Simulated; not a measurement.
# Be_K in KCl (Fm-3m), charge 0, part 2 of 2

Wanted: the geometry of Be_K at charge 0 in KCl (Fm-3m), and the states that it brings. We take a cell of 54 host atoms with 1 K taken out and 1 Be put in.

Plane-wave PAW DFT, PBEsol; relaxation and single points of a defect supercell.

So far: Starting point; Relaxing the atoms, PBEsol.

### Step 3. Single point

Level of this step: plane-wave PAW DFT, PBEsol; single point of a neutral defect supercell on the structure relaxed with PBEsol.

The relaxed structure is kept and the sampling changed to a 2×2×2 shifted mesh. This run also reports how far each state near the gap is spread, and the spin density at the nuclei.

The sampling is now a 2×2×2 shifted mesh.

Contents of q0_M1.point/input.yaml:

```yaml
crystal:
  checkpoint: "../q0_M1.relax.run"
  host: checkpoint
basis:
  ecutwfc: 420
  xc_grid: 2
hamiltonian:
  xc: pbesol
kpoints:
  mp_grid: { grid: [2, 2, 2], shift: [0.5, 0.5, 0.5] }
magnetization:
  spin_polarized: true
  initial_magnetization: 1
  spin_locking: { lock_magnetization: hard }
scf:
  occupations: { method: fermi_dirac, width: 0.01 }
  max_iter: 100
output:
  forces: true
  eigenvalues: true
  charged_corrections:
    epsilon: 2.38
    static_epsilon: 5.25
    defect_position: [0.666667, 0.666667, 0.333333]
  eigenstates: { localisation: true }
  populations: true
  efg: {}
  band_densities: [{ bands: [v1, v1] }, { bands: [c1, c1] }]
  write_density: true
  write_potential: true
  volumetric_format: npy
checkpoint:
  read: "../q0_M1.relax.run"
  write: "../q0_M1.point.run"
  compress: false
  write_wavefunctions: false
  write_every: 100000
```

Started as:

```bash
dft run input.yaml --threads 4 --pin off --max-ram 7536MiB --backend cpu --events-out ev --progress --plain --runs-dir out
```

Numbers of over 12 decimals in the logs are rounded to 6 here.

The log of the run:

```text
[...]
crystal.checkpoint: the structure is that of <dir>, a `relax` run, at its step 13: its result, under pbesol at a charge of 0 e; 54 atoms read, 0 with a starting moment; crystal.structure_sha256 for this input is
[...]
Crystal: 54 atoms, lattice volume = 1642.389 Å³
Basis set: ecut = 420 eV, 32143 PW (Γ), exchange–correlation on 180×180×180 points (8 copies of the dense FFT grid, shifted against one another)
Bands: 267, of which v1, the nominal top of the filled ones, is band 213 counted from 1 (212 counted from 0)
Symmetry: 1 space group operations
[...]
k-points: 4 of 8 (time reversal used)
[...]
Starting moments: Σ|m| = 1 μB on 54 of 54 sites; this step starts from the density that it was given
[...]
SCF iter   8: F=-68249.710657 eV  HF=-68249.710657 eV  |F-HF|=4.37e-11  |Δ(HF+E_count)|=   1.30e-8  Δρ=9.20e-8 (↑9.20e-8 ↓7.26e-8)  dr2=8.13e-10  dr2_m=1.95e-11  M=1.000 μB ∫|m|=1.034 μB  ethr=2.19e-12  ⟨swp⟩=7.2  Hψ=9668  notcnv=0
SCF 1 converged in 8 iterations: F = -68249.710657 eV  dr2 = 8.13e-10
[...]
SCF converged after 8 iterations
Stability checked in part: among states of this total moment the steps that led to this state did not find it unstable. No probe was made; neither looks for a lower state of another moment (fixed_total_moment; see scf.lower_state_search)
Magnetization: 1.0000 μB (213.0000 up, 212.0000 down)
Absolute magnetization: 1.0352 μB (∫|ρ↑−ρ↓|, with the PAW one-centre terms)
[...]
Per-site moments (μB) at R_I (Å): [(0.000930357, 1.219905), (0.000355557, 1.279683), (0.000314794, 1.284022), [... 51 left out ...]
Free energy (F): -68249.710657 eV
[...]
Internal energy: -68249.710657 eV  (E = F + TS)
E sigma→0 (E₀):  -68249.710657 eV
Fermi energy:    5.817109 (↑ 5.945279, ↓ 3.560685) eV
[...]
--- Forces (eV/Å), atoms counted from 1 ---
  atom   1  K     -0.00010712    -0.00007468    -0.00850192
  atom   2  Cl    -0.00257208    -0.00220876     0.00013076
  [... 10 atoms left out ...]
  atom  13  K      0.00802263    -0.00008086    -0.00885291
  [... 14 atoms left out ...]
  atom  28  Cl     0.00552950     0.00557315    -0.08675956
  [... 3 atoms left out ...]
  atom  32  Cl     0.00010374    -0.03208801    -0.00119484
  [... 1 atom left out ...]
  atom  34  Cl     0.07951355     0.01192965    -0.00506458
  [... 2 atoms left out ...]
  atom  37  K      0.00065567     0.00848209    -0.00960254
  [... 6 atoms left out ...]
  atom  44  Cl    -0.03105443     0.00192363    -0.00181173
  [... 1 atom left out ...]
  atom  46  Cl     0.00980263     0.08268881    -0.00311247
  [... 2 atoms left out ...]
  atom  49  K      0.00866414     0.00841089    -0.00144220
  atom  50  Cl     0.00224757     0.00351376     0.03224347
  atom  51  Be    -0.06947146    -0.07289647     0.07093900
  [... 3 atoms left out ...]
  max |Σ_I F_I| component: 1.04e-5 eV/Å
--- PAW observables at the nuclei: V_zz in 10²¹ V/m², potentials from the cell's mean, atoms counted from 1 ---
  [... 24 lines on atoms farther from the defect left out ...]
  atom  13  K  V_zz =    -0.473514   η = 0.1770   by run symmetry: allowed
            electrostatic potential = -2062.630815 V   contact ρ = 34665.497853 e/Å³   contact ρ_s (e/Å³): all electrons +0.056123, valence +0.055456
  [... 28 lines on atoms farther from the defect left out ...]
  atom  28  Cl V_zz =    +8.970631   η = 0.0332   by run symmetry: allowed
[...]
atom  32  Cl V_zz =    -1.895958   η = 0.0488   by run symmetry: allowed
[...]
atom  34  Cl V_zz =    +8.971542   η = 0.0325   by run symmetry: allowed
[...]
atom  37  K  V_zz =    -0.471578   η = 0.1805   by run symmetry: allowed
[...]
atom  44  Cl V_zz =    -1.899610   η = 0.0491   by run symmetry: allowed
[...]
atom  46  Cl V_zz =    +8.967147   η = 0.0322   by run symmetry: allowed
[...]
atom  49  K  V_zz =    -0.467098   η = 0.2024   by run symmetry: allowed
[...]
atom  50  Cl V_zz =    -1.902061   η = 0.0463   by run symmetry: allowed
[...]
atom  51  Be V_zz =    -0.224040   η = 0.0043   by run symmetry: allowed
[...]
--- Band table (eV; the first three rows and the last of 8) ---
[...]
[... further k-points left out ...]
--- Löwdin populations: 54 sites ---
  site symbol       q [e]    m [muB]
     0      K      8.2452     0.0017
     1     Cl      7.6999     0.0007
  [... 10 atoms left out ...]
    12      K      8.2512     0.0165
  [... 14 atoms left out ...]
    27     Cl      7.6472     0.0234
  [... 3 atoms left out ...]
    31     Cl      7.7068     0.0046
  [... 1 atom left out ...]
    33     Cl      7.6471     0.0234
  [... 2 atoms left out ...]
    36      K      8.2512     0.0164
  [... 6 atoms left out ...]
    43     Cl      7.7068     0.0046
  [... 1 atom left out ...]
    45     Cl      7.6472     0.0235
  [... 2 atoms left out ...]
    48      K      8.2515     0.0167
    49     Cl      7.7068     0.0046
    50     Be      0.7771     0.3590
  [... 3 atoms left out ...]
  spilling = 0.004797 (of n_electrons = 425.000000)
--- Band densities, each state counted as filled ---
  window                                       electrons  max residual (eV)  cut levels
  bands: [v1, v1]                    1.000000 + 1.000000             1.9e-4           0
  bands: [c1, c1]                    1.000000 + 1.000000             4.0e-4           0
```

It took 5.4 min on 4 threads of Arm Neoverse V1, shared host; peak memory 5.6 GiB; 21 min of CPU time.

Under PBEsol at a 2×2×2 shifted mesh the largest force component on this structure is 0.09 eV/Å.

From eigenstates.tsv, first k-point; energies on the run's zero. The participation number counts the atoms that a state is spread over, of 54; bands count from 0.

```
spin  band  energy (eV)  occupation  participation  largest share on  share
down   206        0.905        1.00            5.3              Cl50   0.31
down   207        0.914        1.00            5.3              Cl44   0.26
down   208        0.922        1.00            5.4              Cl44   0.26
down   209        0.989        1.00            4.7              Cl32   0.29
down   210        1.097        1.00            2.6              Cl50   0.59
down   211        1.115        1.00            2.9              Cl44   0.41
down   212        5.994        0.00           48.3              Be51   0.04
down   213        6.981        0.00           27.1              Be51   0.12
down   214        7.251        0.00           19.4              Be51   0.18
down   215        7.349        0.00           23.2               K11   0.09
down   216        7.386        0.00           26.1              Be51   0.09
  up   207        0.909        1.00            5.3              Cl44   0.27
  up   208        0.917        1.00            5.5              Cl44   0.25
  up   209        0.967        1.00            5.0              Cl32   0.28
  up   210        1.080        1.00            2.6              Cl50   0.59
  up   211        1.099        1.00            3.0              Cl44   0.41
  up   212        5.541        1.00            4.7              Be51   0.44
  up   213        6.251        0.00           20.9              Be51   0.18
  up   214        7.040        0.00           35.5               K29   0.06
  up   215        7.258        0.00           21.0               K11   0.10
  up   216        7.322        0.00           29.0               K29   0.09
  up   217        7.465        0.00           46.3               K29   0.04
```

Under PBEsol at the first k-point of a 2×2×2 shifted mesh, the highest filled state is spin up, spread over 5 of 54 atoms, and the lowest empty one, 0.45 eV above it, is spin down, spread over 48 of 54 atoms.

Löwdin populations of the atoms near the centre, and their excess over far atoms of the same element, which can also hold differences between inequivalent host sites (the log counts sites from 0):

```
atom  distance from the centre (Å)  electrons  excess
Be51                          0.94      0.777       -
Cl28                          2.55      7.647  -0.053
Cl46                          2.55      7.647  -0.053
Cl34                          2.55      7.647  -0.053
Cl50                          3.38      7.707   0.006
Cl32                          3.38      7.707   0.006
Cl44                          3.38      7.707   0.006
 K13                          4.30      8.251   0.009
```

The largest moments in the atoms' spheres: Be51 0.17, Cl46 0.01, Cl34 0.01, Cl28 0.01, Cl50 0.01, Cl44 0.01 μB.

Contact couplings A = (2/3) μ0 ge μB gN μN ρs / (2S h), for each element's most abundant magnetic isotope:

```
atom  isotope  distance from the centre (Å)  contact spin density (e/Å³)  A (MHz)
Be51      9Be                          0.94                         1.49   -138.4
Cl46     35Cl                          2.55                         1.18     76.9
Cl34     35Cl                          2.55                         1.18     76.7
Cl28     35Cl                          2.55                         1.18     76.4
Cl50     35Cl                          3.38                        0.353     22.9
Cl44     35Cl                          3.38                        0.352     22.8
Cl32     35Cl                          3.38                        0.351     22.8
Cl30     35Cl                          5.46                        0.109      7.1
 K53      39K                          4.54                        0.201      6.2
 K47      39K                          4.54                        0.201      6.2
```

Spin density in the ac plane at fractional y = 0.667, through the centre, with atoms of K and Be within 0.45 Å of it.

Ten even steps from '0' (0.00 e/Å³) to '9' (0.17 e/Å³), each cell a mean:
```
0000000000000000000000000000000000000
0000000000000000000000000000000000000
0000000000000000000000000000000000000
0000000000000000000000000000000000000
0000000000000000000000000000000000000
0000000000000000000000000000000000000
0000000000000000000000000000000000000
0000000000000000000000000000000000000
0000000000000000000000000000000000000
0000000000000000000000000000000000000
0000000000000000000000000000000000000
0000000000000000000000000000000000000
0000000000000000000000000000000000000
0000000000000000000001001100000000000
0000000000000000000013566521000000000
0000000000000000000002479952100000000
0000000000000000000000135543100000000
0000000000000000000000011221100000000
0000000000000000000000000000000000000
0000000000000000000000000000000000000
0000000000000000000000000000000000000
0000000000000000000000000000000000000
0000000000000000000000000000000000000
0000000000000000000000000000000000000
```
Columns run along a (13.2 Å), rows up along c (13.2 Å). Atoms in or near the plane, at fractional coordinates: K at (0.99, 0.01), K at (0.99, 0.33), K at (0.00, 0.67), K at (0.33, 0.00), K at (0.34, 0.33), K at (0.33, 0.68), K at (0.67, 0.01), Be at (0.64, 0.42), K at (0.66, 0.68).

Valence density in the ac plane at fractional y = 0.667, through the centre, with atoms of K and Be within 0.45 Å of it. It is the smooth field of the valence electrons, not physical close to the nuclei.

Values in e/Å³, 13 rows by 16 columns, each cell a mean:
```
1.9 0.3 0.0 0.0 0.4 2.1 1.0 0.1 0.0 0.1 1.3 1.7 0.2 0.0 0.1 0.9
0.1 0.0 0.0 0.0 0.0 0.1 0.1 0.0 0.0 0.0 0.0 0.1 0.0 0.0 0.0 0.0
0.0 0.0 0.0 0.0 0.1 0.0 0.0 0.0 0.0 0.1 0.1 0.0 0.0 0.0 0.0 0.1
1.1 0.1 0.0 0.1 1.7 1.9 0.2 0.0 0.0 0.8 2.4 0.7 0.0 0.0 0.3 1.8
3.1 0.5 0.0 0.0 1.0 3.0 1.0 0.0 0.0 0.3 2.5 2.1 0.1 0.0 0.1 1.9
0.4 0.2 0.0 0.0 0.0 0.2 0.2 0.1 0.1 0.1 0.1 0.2 0.1 0.0 0.0 0.1
0.0 0.0 0.0 0.0 0.0 0.0 0.0 0.1 0.1 0.2 0.1 0.1 0.0 0.0 0.0 0.0
0.2 0.0 0.0 0.1 0.5 0.5 0.1 0.1 0.1 0.2 0.2 0.1 0.1 0.0 0.2 0.7
2.8 0.3 0.0 0.0 1.2 3.6 1.2 0.0 0.0 0.1 0.2 0.1 0.0 0.0 0.2 2.8
1.4 0.3 0.0 0.0 0.1 1.1 0.9 0.1 0.0 0.0 0.0 0.0 0.0 0.0 0.0 0.4
0.0 0.0 0.0 0.0 0.0 0.0 0.0 0.0 0.0 0.0 0.0 0.0 0.0 0.0 0.0 0.0
0.1 0.0 0.0 0.1 0.3 0.2 0.0 0.0 0.0 0.2 0.3 0.0 0.0 0.0 0.1 0.4
2.0 0.1 0.0 0.1 1.8 3.0 0.5 0.0 0.0 0.7 3.3 1.5 0.1 0.0 0.4 3.0
```
Columns run along a (13.2 Å), rows up along c (13.2 Å). Atoms in or near the plane, at fractional coordinates: K at (0.99, 0.01), K at (0.99, 0.33), K at (0.00, 0.67), K at (0.33, 0.00), K at (0.34, 0.33), K at (0.33, 0.68), K at (0.67, 0.01), Be at (0.64, 0.42), K at (0.66, 0.68).

Electrostatic potential energy in the ac plane at fractional y = 0.667, through the centre, with atoms of K and Be within 0.45 Å of it. With pseudopotentials it is smooth inside the atoms' cores, unlike the true potential.

Values in eV, 13 rows by 16 columns, each cell a mean:
```
-23  -1   6   7  -1 -24 -12   5   7   4 -14 -20   2   7   6  -9
  5   5   7   7   7   5   4   6   7   7   6   5   6   7   7   7
  6   7   7   5   4   5   7   7   6   4   4   6   7   7   5   5
-11   5   7   3 -21 -21   2   7   5  -9 -27  -6   6   6   0 -22
-35  -4   6   6 -10 -34 -11   5   7   0 -27 -26   3   7   4 -21
 -1   2   6   7   6   2   2   6   6   6   4   1   4   7   7   5
  7   7   7   7   6   7   7   7   5   0   3   7   7   7   6   6
  1   7   7   5  -4  -4   5   7   6 -13 -22   3   7   6   2  -7
-31   1   7   5 -14 -39 -13   6   8   6  -1   5   8   7   1 -32
-16  -1   6   7   4 -11 -10   4   8   9   9   9   9   8   7  -2
  6   6   7   7   7   6   6   6   7   7   8   9   9   8   7   7
  5   7   7   5   0   3   7   7   6   2   0   6   8   7   3  -1
-23   3   7   4 -22 -33  -4   6   6  -7 -37 -17   5   7  -2 -34
```
Columns run along a (13.2 Å; values clipped at the 3rd and 97th percentile), rows up along c (13.2 Å). Atoms in or near the plane, at fractional coordinates: K at (0.99, 0.01), K at (0.99, 0.33), K at (0.00, 0.67), K at (0.33, 0.00), K at (0.34, 0.33), K at (0.33, 0.68), K at (0.67, 0.01), Be at (0.64, 0.42), K at (0.66, 0.68).

From the caveats of place-levels on the PBEsol run of this state at a 2×2×2 shifted mesh, each cut to its opening words:

- charge 0 (1 μB): its alignment with the host at atomic sites is doubtful: the cell is too small to show whether the defect's potential has decayed: take a larger one
- charge 0 (1 μB): the far atoms show a dipole or second moment of the defect's charge, for which the correction takes or leaves out 0.089 eV: further moments aren't read, and [...]

### Step 4. Results

```yaml
charge: 0
total_moment: 1.00 μB, locked in the input
energy_gained_in_the_first_finished_relaxation_of_this_state_as_set_up: 1.48 eV, from the randomly displaced start
largest_displacement_from_the_ideal_sites: 0.93 Å
neighbours_of_be51: Cl 2.08, Cl 2.08, Cl 2.08, K 3.80, K 3.80, K 3.81 Å
move_of_be51_off_its_site: 0.93 Å
highest_filled_state_at_the_first_k_point: spin up, spread over 5 of 54 atoms
lowest_empty_state_at_the_first_k_point: 0.45 eV above it, spin down, spread over 48 of 54 atoms
largest_contact_hyperfine_coupling: -138 MHz (9Be, Be51)
```

What this shows: At charge 0 the cell relaxes by 1.48 eV from its start (a figure that depends in part on that start) in its first finished relaxation; after the last one (PBEsol) atoms stand up to 0.93 Å from the ideal sites; at the first k-point the highest filled state is spread over 5 of 54 atoms and the lowest empty one lies 0.45 eV above it. place-levels (PBEsol) holds charge 0 at 1 μB, and puts (+1/0) at 4.91 eV above the valence top, with a gap of 5.10 eV. The energy fell by 1.482 eV from the randomly displaced start; against the sites as typed, Be51 ends farthest off, by 0.93 Å, once the mean shift is taken out. Be51 ends 0.94 Å from where it was put, so the defect's name tells the start alone. What this leaves open: PBEsol makes the gap too small and tends to spread out bound carriers.

[Logs are printed without paths, hosts, clocks, repeated set-up lines and the standing remarks that a program may print on its own settings, such as how far it seeks lower states.]

[Hosts, paths, dates, database ids (printed as entryN), source tags and the programs' standing remarks are cut or masked in the printed files.]

[A defect's name tells the site on which it was built; relaxed atoms can leave that site.]

[For some hosts the program warned that the k-mesh of the response run may be too coarse for force constants and the static dielectric constant; such warnings are not shown here.]
